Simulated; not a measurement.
All by the program, PBE, independent particles, with spin-orbit coupling, without spin polarisation; meshes and broadenings differ.

Q: Order these by Drude plasma energy along the first axis, lowest first.
A. AlRu (Pm-3m), 13.4 Å³ an atom
B. ZrB2 (P6/mmm), 10.2 Å³ an atom
C. Al2Au (Fm-3m), 18.0 Å³ an atom
D. ZnAu (Pm-3m), 15.6 Å³ an atom

A: B (4.43 eV), C (6.97 eV), A (7.61 eV), D (9.22 eV).

For reference: Al2Au, a metal, with a Drude term, main peak of the conductivity above 1 eV at 3.23 eV; ZnAu, a metal, with a Drude term, main peak of the conductivity above 1 eV at 8.24 eV; AlRu, a metal, with a Drude term, main peak of the conductivity above 1 eV at 8.98 eV; ZrB2, a metal, with a Drude term, main peak of the conductivity above 1 eV at 9.99 eV.

Wall times in the study that this comes from, which may hold more runs than are used here (cutoff 420 eV), on shared hosts:

| run | level | formula | atoms | k-mesh | dense mesh | hardware | wall time |
| --- | --- | --- | --- | --- | --- | --- | --- |
| SCF and bands | PBE | Al2Au | 3 | 7×7×7 | – | 4 threads of Intel Xeon Platinum 8488C (Sapphire Rapids) | 0.6 s |
| SCF and optical response | PBE, spin-orbit | Al2Au | 3 | 9×9×9 | 10×10×10 | 4 threads of Intel Xeon Platinum 8488C (Sapphire Rapids) | 44 s |
| SCF and bands | PBE | ZnAu | 2 | 7×7×7 | – | 4 threads of Intel Xeon Platinum 8488C (Sapphire Rapids) | 1.7 s |
| SCF and optical response | PBE, spin-orbit | ZnAu | 2 | 9×9×9 | 12×12×12 | 4 threads of Intel Xeon Platinum 8488C (Sapphire Rapids) | 52 s |
| SCF and bands | PBE | AlRu | 2 | 8×8×8 | – | 4 threads of Intel Xeon 6975P-C (Granite Rapids) | 0.42 s |
| SCF and optical response | PBE, spin-orbit | AlRu | 2 | 10×10×10 | 12×12×12 | 4 threads of Intel Xeon 6975P-C (Granite Rapids) | 51 s |
| SCF and bands | PBE | ZrB2 | 3 | 8×8×6 | – | 4 threads of Intel Xeon Platinum 8488C (Sapphire Rapids) | 0.54 s |
| SCF and optical response | PBE, spin-orbit | ZrB2 | 3 | 11×11×8 | 12×12×10 | 4 threads of Intel Xeon Platinum 8488C (Sapphire Rapids) | 8.5 min |
